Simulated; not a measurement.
# Functionals, potentials and the resistivity of Tm (P6_3/mmc), part 2 of 3

Each step names its level of theory.

So far. Step 2 (Tight relaxation): The largest force is now zero by symmetry and the largest stress component 0.0025 GPa. Step 3 (Tight relaxation (PBEsol, norm-conserving …): The largest force is now zero by symmetry and the largest stress component 0.0073 GPa, small enough for phonons.

## (4) Resistivity: PBEsol at its own relaxed cell (continued)

Level of this step: DFT PBEsol, scalar-relativistic, plane waves, norm-conserving pseudopotentials, 4f of the trivalent lanthanide in the core.

Solved on the 3×3×2 mesh alone; all other wavevectors are interpolated. The phonon branches at the labelled points (cm⁻¹):

| point | branch 1 | branch 2 | branch 3 | branch 4 | branch 5 | branch 6 |
| --- | --- | --- | --- | --- | --- | --- |
| Γ | 0 | 0 | 0 | 77 | 77 | 126 |
| halfway | 47 | 48 | 73 | 92 | 95 | 125 |
| M | 63 | 70 | 103 | 105 | 107 | 115 |
| halfway | 74 | 76 | 97 | 103 | 108 | 111 |
| K | 90 | 90 | 91 | 91 | 100 | 113 |
| halfway | 54 | 60 | 73 | 98 | 98 | 123 |
| Γ | 0 | 0 | 0 | 77 | 77 | 126 |
| halfway | 28 | 28 | 45 | 70 | 70 | 115 |
| A | 52 | 52 | 52 | 52 | 86 | 86 |
| halfway | 68 | 68 | 68 | 68 | 96 | 96 |
| L | 67 | 67 | 76 | 76 | 112 | 112 |
| halfway | 57 | 57 | 89 | 89 | 109 | 109 |
| H | 52 | 52 | 98 | 98 | 104 | 104 |
| halfway | 62 | 62 | 78 | 78 | 98 | 98 |
| A | 52 | 52 | 52 | 52 | 86 | 86 |
| jump to L | 67 | 67 | 76 | 76 | 112 | 112 |
| halfway | 63 | 65 | 92 | 94 | 108 | 116 |
| M | 63 | 70 | 103 | 105 | 107 | 115 |
| jump to H | 52 | 52 | 98 | 98 | 104 | 104 |
| halfway | 68 | 68 | 98 | 102 | 102 | 107 |
| K | 90 | 90 | 91 | 91 | 100 | 113 |

The phonon branches as a text plot (rows in cm⁻¹):

```
    124 |*****           *******
    119 |     **                                           *
    113 |       *********       *        ***            *** *  **
    108 |      ****    **               *   **  *        ****
    103 |     ***********        *     *      ** **        **** *
     98 |    ***  *** *  *            *       ***  *       * ***
     92 |   * *     **    *       *          *      *     *     *
     87 |  **       ****   *       ***      *    *   *** *      *
     82 | ** *      * * *   *              *      *     **
     76 |*        **   **    ***  *      **        *           *
     71 |       ***     **      *      **           *   *   *
     66 |      ***        *      *    ******         *  *****
     61 |   * **         *       *   *      *     *****  **   *
     55 |    **          *        ***        *   *    **     *
     50 |                 **      *           ***
     45 |  *              *     *
     40 |   *              *     *
     34 | *                **
     29 |  *                    *
     24 | *                 *
     18 |*                   * *
     13 |*                   * *
      8 |
      3 |                     *
         Γ      M    K        Γ   A       L    H       A|L M|H  K
```

Table of Eliashberg function α²F by phonon energy; read off at these points:

| phonon energy (meV) | α²F | α²F tr |
| --- | --- | --- |
| 1.00 | 0 | 0 |
| 1.50 | 2.0e-4 | 9.8e-5 |
| 2.00 | 8.4e-4 | 3.1e-4 |
| 2.50 | 0.00245 | 8.6e-4 |
| 3.00 | 0.00458 | 0.00204 |
| 3.50 | 0.00759 | 0.00407 |
| 4.00 | 0.0118 | 0.00748 |
| 4.50 | 0.0187 | 0.0128 |
| 5.00 | 0.0281 | 0.0204 |
| 5.50 | 0.0446 | 0.0342 |
| 6.00 | 0.0705 | 0.0585 |
| 6.50 | 0.423 | 0.502 |
| 6.67 | 0.526 | 0.648 |
| 7.00 | 0.493 | 0.602 |
| 7.50 | 0.435 | 0.507 |
| 8.00 | 0.355 | 0.425 |
| 8.50 | 0.298 | 0.337 |
| 9.00 | 0.278 | 0.261 |
| 9.50 | 0.357 | 0.374 |
| 9.92 | 0.408 | 0.465 |
| 10.00 | 0.387 | 0.439 |
| 10.50 | 0.388 | 0.427 |
| 11.00 | 0.310 | 0.333 |
| 11.50 | 0.299 | 0.324 |
| 12.00 | 0.311 | 0.352 |
| 12.50 | 0.469 | 0.556 |
| 12.68 | 0.618 | 0.734 |
| 13.00 | 0.494 | 0.595 |
| 13.50 | 0.291 | 0.347 |
| 14.00 | 0.0947 | 0.100 |
| 14.50 | 0.0423 | 0.0405 |
| 15.00 | 0.0212 | 0.0176 |

Resistivity, by row:

| T (K) | ρ_xx (μΩ cm) | ρ_yy | ρ_zz | ρ by Ziman's lowest order, mean | ρ by relaxation times, mean | within 2 % of the coarser mesh |
| --- | --- | --- | --- | --- | --- | --- |
| 20 | 0.4267 | 0.4267 | 0.2263 | 0.5839 | 0.3703 | no |
| 50 | 5.983 | 5.983 | 3.347 | 5.627 | 4.849 | no |
| 80 | 12.58 | 12.58 | 7.001 | 11.23 | 10.11 | no |
| 100 | 16.76 | 16.76 | 9.311 | 14.84 | 13.46 | no |
| 150 | 26.77 | 26.77 | 14.86 | 23.6 | 21.49 | no |
| 200 | 36.53 | 36.53 | 20.29 | 32.18 | 29.32 | no |
| 273 | 50.67 | 50.67 | 28.14 | 44.67 | 40.69 | no |
| 300 | 55.91 | 55.91 | 31.04 | 49.3 | 44.9 | no |
| 400 | 75.51 | 75.51 | 41.77 | 66.68 | 60.64 | no |
| 500 | 95.51 | 95.51 | 52.53 | 84.47 | 76.68 | no |
| 600 | 115.9 | 115.9 | 63.36 | 102.7 | 92.99 | no |
| 800 | 157.3 | 157.3 | 85.31 | 140.2 | 126.2 | no |

Some points of the scattering mesh along the symmetry lines, up to three branches each (those of largest λ), at most 39 rows; the frequencies are those of the scattering step, which can differ from the solved and plainly interpolated ones; single rows converge slowly. Mode couplings:

| q1 | q2 | q3 | branch | ħω (meV) | λ_q | half width (meV) |
| --- | --- | --- | --- | --- | --- | --- |
| 0.3333 | 0 | 0 | 1 | 6.68 | 0.0904 | 0.0193 |
| 0.3333 | 0 | 0 | 3 | 10.67 | 0.0984 | 0.0534 |
| 0.3333 | 0 | 0 | 5 | 12.02 | 0.137 | 0.0943 |
| 0.3333 | 0.3333 | 0 | 1 | 10.3 | 0.186 | 0.0939 |
| 0.3333 | 0.3333 | 0 | 2 | 10.3 | 0.186 | 0.0939 |
| 0.3333 | 0.3333 | 0 | 6 | 13.38 | 0.128 | 0.109 |
| 0 | 0 | 0.125 | 3 | 3 | 0.0911 | 0.00391 |
| 0 | 0 | 0.125 | 4 | 8.5 | 0.0904 | 0.0311 |
| 0 | 0 | 0.125 | 5 | 8.5 | 0.0904 | 0.0311 |
| 0.0833 | 0 | 0.5 | 3 | 6.54 | 0.0743 | 0.0151 |
| 0.0833 | 0 | 0.5 | 4 | 6.54 | 0.0743 | 0.0151 |
| 0.0833 | 0 | 0.5 | 5 | 10.9 | 0.0728 | 0.0412 |
| 0.4167 | 0 | 0.5 | 1 | 8.27 | 0.189 | 0.0617 |
| 0.4167 | 0 | 0.5 | 2 | 8.27 | 0.189 | 0.0617 |
| 0.4167 | 0 | 0.5 | 3 | 9.28 | 0.105 | 0.0433 |
| 0.25 | 0.25 | 0.5 | 1 | 6.47 | 0.304 | 0.0609 |
| 0.25 | 0.25 | 0.5 | 2 | 6.47 | 0.304 | 0.0609 |
| 0.25 | 0.25 | 0.5 | 3 | 11.2 | 0.0831 | 0.0497 |
| 0.5 | 0 | 0.375 | 1 | 7.81 | 0.204 | 0.0593 |
| 0.5 | 0 | 0.375 | 3 | 9.27 | 0.165 | 0.0675 |
| 0.5 | 0 | 0.375 | 5 | 12.3 | 0.154 | 0.111 |
| 0.3333 | 0.3333 | 0.5 | 1 | 6.14 | 0.387 | 0.0696 |
| 0.3333 | 0.3333 | 0.5 | 2 | 6.14 | 0.387 | 0.0696 |
| 0.3333 | 0.3333 | 0.5 | 5 | 12.71 | 0.101 | 0.0776 |
| 0.3333 | 0.3333 | 0 | 1 | 10.3 | 0.186 | 0.0939 |
| 0.3333 | 0.3333 | 0 | 2 | 10.3 | 0.186 | 0.0939 |
| 0.3333 | 0.3333 | 0 | 6 | 13.38 | 0.128 | 0.109 |

Largest shares of lambda; single rows converge slowly. Strongest modes:

| q1 | q2 | q3 | star | branch | ħω (meV) | λ_q | half width (meV) |
| --- | --- | --- | --- | --- | --- | --- | --- |
| 0.25 | 0.3333 | 0.375 | 24 | 1 | 6.316 | 0.3341 | 0.06358 |
| 0.1667 | 0.3333 | 0.375 | 24 | 1 | 6.497 | 0.2863 | 0.05766 |
| 0.25 | 0.3333 | 0.375 | 24 | 2 | 6.938 | 0.272 | 0.06246 |
| 0.1667 | 0.3333 | 0.25 | 24 | 1 | 6.683 | 0.2575 | 0.05486 |
| 0.25 | 0.3333 | 0.25 | 24 | 1 | 7.081 | 0.2527 | 0.06045 |
| 0.08333 | 0.4167 | 0.375 | 24 | 1 | 7.11 | 0.2386 | 0.05755 |
| 0.1667 | 0.3333 | 0.375 | 24 | 2 | 7.545 | 0.2314 | 0.06283 |
| 0.08333 | 0.4167 | 0.25 | 24 | 1 | 6.918 | 0.23 | 0.05252 |

300 K. Cumulative share of the conductivity against mean free path:

| mean free path (nm) | along x | along z |
| --- | --- | --- |
| 0.794 | 0.00354 | 0.00117 |
| 0.891 | 0.00524 | 0.00484 |
| 1 | 0.00585 | 0.00545 |
| 1.12 | 0.00807 | 0.00672 |
| 1.26 | 0.0250 | 0.0181 |
| 1.41 | 0.0428 | 0.0497 |
| 1.58 | 0.121 | 0.121 |
| 1.78 | 0.227 | 0.262 |
| 2.00 | 0.273 | 0.404 |
| 2.24 | 0.328 | 0.557 |
| 2.51 | 0.528 | 0.748 |
| 2.82 | 0.611 | 0.777 |
| 3.16 | 0.764 | 0.850 |
| 3.55 | 0.849 | 0.915 |
| 3.98 | 0.986 | 0.980 |

Resistivity by mesh:

| mesh | T (K) | mean rho (μΩ cm) |
| --- | --- | --- |
| 12x12x8 | 20 | 0.3599 |
| 12x12x8 | 300 | 47.62 |
| 12x12x8 | 800 | 133.3 |
| 6x6x4 | 20 | 0.4539 |
| 6x6x4 | 300 | 63.12 |
| 6x6x4 | 800 | 166.8 |

Harmonic. Thermo, by row:

| T (K) | F_vib (meV/atom) | S (J/mol-atom/K) | C_V (J/mol-atom/K) |
| --- | --- | --- | --- |
| 0 | 15.49 | 0 | 0 |
| 50 | 13.88 | 9.615 | 15.76 |
| 100 | 5.2 | 23.02 | 22.02 |
| 150 | -9.27 | 32.3 | 23.58 |
| 200 | -27.87 | 39.18 | 24.16 |
| 250 | -49.62 | 44.6 | 24.44 |
| 300 | -73.93 | 49.07 | 24.59 |
| 350 | -100.4 | 52.87 | 24.68 |
| 400 | -128.6 | 56.17 | 24.74 |
| 450 | -158.5 | 59.09 | 24.78 |
| 500 | -189.8 | 61.7 | 24.81 |
| 550 | -222.4 | 64.07 | 24.84 |
| 600 | -256.2 | 66.23 | 24.85 |
| 650 | -291 | 68.22 | 24.86 |
| 700 | -326.9 | 70.06 | 24.88 |
| 750 | -363.6 | 71.78 | 24.88 |
| 800 | -401.2 | 73.38 | 24.89 |
| 850 | -439.7 | 74.89 | 24.9 |
| 900 | -478.9 | 76.32 | 24.9 |
| 950 | -518.8 | 77.66 | 24.91 |
| 1000 | -559.3 | 78.94 | 24.91 |

Phonopy on the run's constants, 19x19x11 mesh, Gaussian sigma 2.0 cm⁻¹. The modes, Tm by wavenumber; read off at these points:

wavenumber (cm⁻¹), modes, Tm (1/cm⁻¹/cell) and a bar:
```
       -5      0.000 
        0      0.000 
        5      0.000 
       10      0.001 
       15      0.002 
       20      0.003 #
       25      0.004 #
       30      0.007 ##
       35      0.009 ###
       40      0.014 ####
       45      0.020 #####
       50      0.039 ###########
       55      0.078 #####################
       60      0.084 ######################
       65      0.080 #####################
       70      0.072 ###################
       75      0.065 #################
       80      0.079 #####################
       85      0.083 ######################
       90      0.089 ########################
       95      0.085 #######################
      100      0.089 ########################
      105      0.112 ##############################
      110      0.084 #######################
      115      0.060 ################
      120      0.028 #######
      125      0.015 ####
      130      0.001 
      135      0.000
```

Some states were left unconverged by the eigensolver. By its own test the run is not converged in the mesh. λ = 0.636 and 47.6 μΩ cm at 300 K. The run's own test puts 42 % between its two finest meshes on the component of the resistivity at 300 K that moves most, so it is not converged.

## (5) Resistivity: the database cell, unrelaxed

The base functional is run at the starting cell, unrelaxed, so that the lattice constant is the database's and not the functional's.

This step: DFT PBE, scalar-relativistic, plane waves, norm-conserving pseudopotentials, 4f of the trivalent lanthanide in the core.

The input, input.yaml:

```yaml
crystal:
  lattice:
    - [3.5375, 0.0, 0.0]
    - [-1.76875, 3.0635648659, 0.0]
    - [0.0, 0.0, 5.5546]
  atoms:
    - { symbol: Tm, position: [0.3333333333, 0.6666666667, 0.25] }
    - { symbol: Tm, position: [0.6666666667, 0.3333333333, 0.75] }
kpoints:
  mp_grid: { grid: [9, 9, 4] }
hamiltonian:
  xc: pbe
  pseudopotentials:
    kind: nc
    paw: { Tm: "pseudopotentials/pbe/nc/lanthanide_3plus/Tm.nc.paw" }
scf:
  occupations: { method: methfessel_paxton, width: 0.2 }
output:
  eigenvalues: true
phonons:
  method: dfpt
  qmesh: [3, 3, 2]
  temperatures: { t_max: 1000, t_step: 50 }
  qpath:
    path:
      - [[0.0, 0.0, 0.0], [0.5, 0.0, 0.0], [0.33333333, 0.33333333, 0.0], [0.0, 0.0, 0.0], [0.0, 0.0, 0.5], [0.5, 0.0, 0.5], [0.33333333, 0.33333333, 0.5], [0.0, 0.0, 0.5]]
      - [[0.5, 0.0, 0.5], [0.5, 0.0, 0.0]]
      - [[0.33333333, 0.33333333, 0.5], [0.33333333, 0.33333333, 0.0]]
    npoints: 10
  electrical_resistivity:
    mesh: [12, 12, 8]
    temperatures: [20.0, 50.0, 80.0, 100.0, 150.0, 200.0, 273.0, 300.0, 400.0, 500.0, 600.0, 800.0]
  superconductivity: { mesh: [12, 12, 8], eliashberg_equations: false }
```

On the command line:

```sh
$ dft run input.yaml --threads 4 --pin off --max-ram 10240MiB --backend cpu --events-out ev --progress --plain --runs-dir out
```

Numbers of over 12 decimals in the logs are rounded to 6 here.

Log:

```text
[...]
Crystal: 2 atoms, lattice volume = 60.197 Å³
Basis set: ecut = 680.284656 eV, 2429 PW (Γ), exchange–correlation on 64×64×96 points (8 copies of the dense FFT grid, shifted against one another)
Bands: 15, of which v1, the nominal top of the filled ones, is band 11 counted from 1 (10 counted from 0)
Symmetry: 24 space group operations
k-points: 36 of 324
[...]
SCF iter   1: F=—  HF=-2495.757998 eV  |F-HF|=—  |Δ(HF+E_count)|=         —  Δρ=1.43e-2  dr2=1.78e-1  ethr=3.10e-3  ⟨swp⟩=4.6  Hψ=2368  notcnv=0
[...]
SCF iter   9: F=-2495.721906 eV  HF=-2495.721906 eV  |F-HF|=0.00e0  |Δ(HF+E_count)|=    0.00e0  S|Δr|=    0.00e0  Δρ=2.18e-8  dr2=2.58e-13  ethr=1.00e-12  ⟨swp⟩=5.0  Hψ=1996  notcnv=0
SCF 1 converged in 9 iterations: F = -2495.721906 eV  dr2 = 2.58e-13
[...]
SCF iter   1: F=—  HF=-2495.757998 eV  |F-HF|=—  |Δ(HF+E_count)|=         —  Δρ=1.43e-2  dr2=1.78e-1  ethr=3.10e-3  ⟨swp⟩=4.6  Hψ=2368  notcnv=0
[...]
SCF iter   9: F=-2495.721906 eV  HF=-2495.721906 eV  |F-HF|=4.55e-13  |Δ(HF+E_count)|=  4.55e-13  S|Δr|=    0.00e0  Δρ=2.24e-8  dr2=2.72e-13  ethr=1.00e-12  ⟨swp⟩=2.0  Hψ=1075  notcnv=0
SCF 2 converged in 9 iterations: F = -2495.721906 eV  dr2 = 2.72e-13
[...]
SCF converged after 9 iterations
[...]
Free energy (F): -2495.721906 eV
[...]
Internal energy: -2495.725542 eV  (E = F + TS)
E sigma→0 (E₀):  -2495.722815 eV
Entropy (-TS):   0.003636 eV (1.818 meV/atom)
Fermi energy:    10.187795 eV
[...]
--- Band table (eV; the first three rows and the last of 36) ---
  k-point 0: bands = [... 7 lower, -14.8893, 4.5048, 7.8624, 11.0184, 12.2192, 12.2192, 12.5842, 12.9340]
  k-point 1: bands = [... 7 lower, -14.9449, 4.9551, 7.3961, 10.8556, 12.0578, 12.0578, 12.1402, 12.5891]
  k-point 2: bands = [... 7 lower, -14.9773, 6.1291, 6.1291, 11.2729, 11.2729, 12.1354, 12.1354, 12.1354]
  k-point 35: bands = [... 7 lower, -14.9972, 9.5909, 9.5909, 9.7332, 9.7332, 10.6032, 10.6032, 13.3730]
[...]
ASR residual: 1.674e-5 → 0.000e0 eV/Å²; symmetrization residual: 5.684e-14 eV/Å²
  ASR residual per site (eV/Å²): 1.67e-5 1.67e-5
  Γ frequencies (cm⁻¹): 0.00 0.00 0.00 72.71 72.71 117.16
--- Phonons (arbitrary-q DFPT): 6 irreducible q on the 3×3×2 mesh ---
[...]
interpolated dispersion: 93 rows × 6 modes
[...]
--- Electrical resistivity: potentials and phonons of a 3×3×2 supercell ---
[...]
at the Fermi level of each mesh (of a tensor a third of its trace):
[...]
12×12×8                     1.6704              4.0693    0.5970    0.6668           8.649
          6×6×4                     1.7753              3.6856    0.6177    0.7168           8.699
  resistivity on the deck's mesh, µΩ·cm:
[...]
20.00     4.0692e-1              no     4.8978e-1     4.8978e-1     2.4121e-1       6.6024e-1         4.2575e-1
     50.00      5.6810e0              no      6.7653e0      6.7653e0      3.5124e0        6.2642e0          5.3867e0
     80.00      1.1831e1              no      1.4107e1      1.4107e1      7.2789e0        1.2413e1          1.1111e1
    100.00      1.5710e1              no      1.8738e1      1.8738e1      9.6550e0        1.6367e1          1.4737e1
    150.00      2.5024e1              no      2.9845e1      2.9845e1      1.5384e1        2.5969e1          2.3456e1
    200.00      3.4128e1              no      4.0684e1      4.0684e1      2.1017e1        3.5420e1          3.1987e1
    273.00      4.7343e1              no      5.6398e1      5.6398e1      2.9234e1        4.9216e1          4.4381e1
    300.00      5.2243e1              no      6.2221e1      6.2221e1      3.2287e1        5.4355e1          4.8978e1
    400.00      7.0541e1              no      8.3963e1      8.3963e1      4.3696e1        7.3659e1          6.6156e1
    500.00      8.9131e1              no      1.0604e2      1.0604e2      5.5305e1        9.3443e1          8.3604e1
    600.00      1.0799e2              no      1.2842e2      1.2842e2      6.7125e1        1.1368e2          1.0129e2
    800.00      1.4617e2              no      1.7358e2      1.7358e2      9.1348e1        1.5520e2          1.3701e2
[...]
vibrations of 18 cells: unjudged by the run; compare a larger repeat
[...]
--- Superconductivity: potentials and phonons of a 3×3×2 supercell ---
[...]
mesh         λ    ħω_log (meV)  μ* declared at (meV)
        12×12×8    0.5970           8.649                9.277
          6×6×4    0.6177           8.699                9.327
  λ by the species' shares of the modes' patterns: Tm 0.5970
[...]
0.08      2.770         2.850             -             -             -             -              -
      0.10      2.261         2.321             -             -             -             -              -
      0.12      1.799         1.842             -             -             -             -              -
      0.13      1.586         1.623             -             -             -             -              -
      0.14      1.387         1.418             -             -             -             -              -
      0.16      1.030         1.052             -             -             -             -              -
      0.20      0.489         0.498             -             -             -             -              -
[...]
vibrations of 18 cells: unjudged by the run; compare a larger repeat
[...]
```

The job ended after 4.4 min (4 threads of Arm Neoverse V2, shared host; peak memory 2.2 GiB).

Numbers from this step:

- volume per atom: 30.10 Å³
- zero point energy: 0.03018 eV/cell
- highest frequency, solved or plainly interpolated: 117.5 cm⁻¹
- Debye temperature (second moment): 156 K
- resistivity at 300 K: 52.24 μΩ cm, mean of the axes
- coupling constant λ: 0.597
- density of states at the Fermi level: 1.67 states/eV a spin and cell
- log mean phonon energy ħω_log: 8.649 meV
- transport coupling constant λ_tr: 0.6562, 0.6562, 0.688 (xx, yy, zz)
- Drude plasma energy: 3.519, 3.519, 4.991 eV (xx, yy, zz)
- resistivity times mean free path: 14.09, 14.09, 6.698 × 10⁻¹⁶ Ω m² (xx, yy, zz)
- second-moment phonon energy ħω₂: 9.277 meV
- coupling λ by branch: 0.15, 0.125, 0.0983, 0.0865, 0.0799, 0.0576 (branches by rank of frequency)

The Eliashberg function α²F has structure finer than the step of the table below, so its rows give means over 0.5 meV, whole bins alone (the curve runs from 0.056 to 14.3 meV). Peaks (meV: height): α²F 6.66: 0.649, 10.36: 0.396, 12.26: 0.591; α²F tr 6.66: 0.809, 10.36: 0.443, 12.26: 0.727.

The Eliashberg function α²F by phonon energy; means over each step:

| phonon energy (meV) | α²F | α²F tr |
| --- | --- | --- |
| 1.0 | 4.8e-5 | 0 |
| 1.5 | 2.9e-4 | 9.5e-5 |
| 2.0 | 0.00108 | 3.5e-4 |
| 2.5 | 0.00273 | 0.00104 |
| 3.0 | 0.00514 | 0.00234 |
| 3.5 | 0.00854 | 0.00459 |
| 4.0 | 0.0136 | 0.00834 |
| 4.5 | 0.0208 | 0.0139 |
| 5.0 | 0.0318 | 0.0230 |
| 5.5 | 0.0500 | 0.0392 |
| 6.0 | 0.0851 | 0.0754 |
| 6.5 | 0.333 | 0.395 |
| 7.0 | 0.527 | 0.646 |
| 7.5 | 0.411 | 0.486 |
| 8.0 | 0.352 | 0.409 |
| 8.5 | 0.294 | 0.297 |
| 9.0 | 0.292 | 0.297 |
| 9.5 | 0.349 | 0.381 |
| 10.0 | 0.345 | 0.398 |
| 10.5 | 0.348 | 0.386 |
| 11.0 | 0.299 | 0.325 |
| 11.5 | 0.302 | 0.341 |
| 12.0 | 0.436 | 0.526 |
| 12.5 | 0.469 | 0.570 |
| 13.0 | 0.282 | 0.325 |
| 13.5 | 0.0799 | 0.0816 |
| 14.0 | 0.0275 | 0.0223 |

Some states were left unconverged by the eigensolver. By its own test the run is not converged in the mesh. λ = 0.597 and 52.2 μΩ cm at 300 K. This session holds no earlier run at the same level of theory and cell to set it against. The run's own test puts 33 % between its two finest meshes on the component of the resistivity at 300 K that moves most, so it is not converged.

## (6) Relaxing tightly for phonons (PBE, norm-conserving pseudopotentials)

The cell is relaxed at this level, with tight thresholds.

input.yaml, the sections that differ from step 5:

```yaml
crystal:
  lattice:
    - [3.5475145145, 0.0, 0.0]
    - [-1.7737572573, 3.0722376899, 0.0]
    - [0.0, 0.0, 5.5011629892]
  atoms:
    - { symbol: Tm, position: [0.3333333333, 0.6666666667, 0.25] }
    - { symbol: Tm, position: [0.6666666667, 0.3333333333, 0.75] }
kpoints:
  mp_grid: { grid: [9, 9, 6] }
output:
  forces: true
  stress: true
  eigenvalues: true
relax:
  adjacent_minimum: "off"
  f_tol: 0.001
  max_steps: 60
  cell: { stress_tol: 0.01 }
# hamiltonian, scf: as in step 5
# phonons: removed
```

Log:

```text
[the first part of the log is left out]
  E_kinetic    = 622.851743
  E_local      = -1195.201492  (includes V_loc(G=0)·N_el)
  E_nonlocal   = -35.658813
  E_hartree    = 365.059061
  E_xc         = -633.282876
  E_vxc        = -420.445595  (∫ρ·V_xc dr)
  E_ewald      = -1619.484666
  E_smearing   = 0.001978  (= −TS)
  E_closure    = -0.000000  (closes the sum)
  Σ components = -2495.715066   (vs F -2495.715066, Δ=0.00e0)
[...]
--- Stress (GPa, compression-positive) ---
        0.001736      -0.000000       0.000000
       -0.000000       0.001736       0.000000
        0.000000       0.000000       0.002490
  P = ⅓ Tr σ = 0.0020 GPa (0.020 kbar)
--- Band table (eV; the first three rows and the last of 48) ---
[...]
--- Relaxed structure (2 steps of the walk, 2 accepted, 1 SCFs on fresh bases) ---
[...]
cell:  # Å, volume = 59.9363 Å³
    - [3.547034, 2.8863561762722733e-11, 0.0]
    - [-1.773517, 3.071822, 0.0]
    - [0.0, 0.0, 5.500833]
  atoms:
    - { symbol: Tm, position: [0.333333, 0.666667, 0.250000] }
    - { symbol: Tm, position: [0.666667, 0.333333, 0.750000] }
```

Elapsed: 3.5 s, on 4 threads; peak memory 0.36 GiB.

Little changed from the start: no atom moved by 0.005 Å and no cell edge by 0.1 %.

Numbers from this step:

| Item | Value |
| --- | --- |
| pressure | 0.001988 GPa |
| volume per atom | 29.97 Å³ |

The largest force is now zero by symmetry and the largest stress component 0.0025 GPa, small enough for phonons.

(Part 2 of 3 ends here.)

[Logs are printed without paths, hosts, clocks, repeated set-up lines and the standing remarks that a program may print on its own settings, such as how far it seeks lower states.]

[Hosts, paths, dates, database ids (printed as entryN), source tags and the programs' standing remarks are cut or masked in the printed files.]
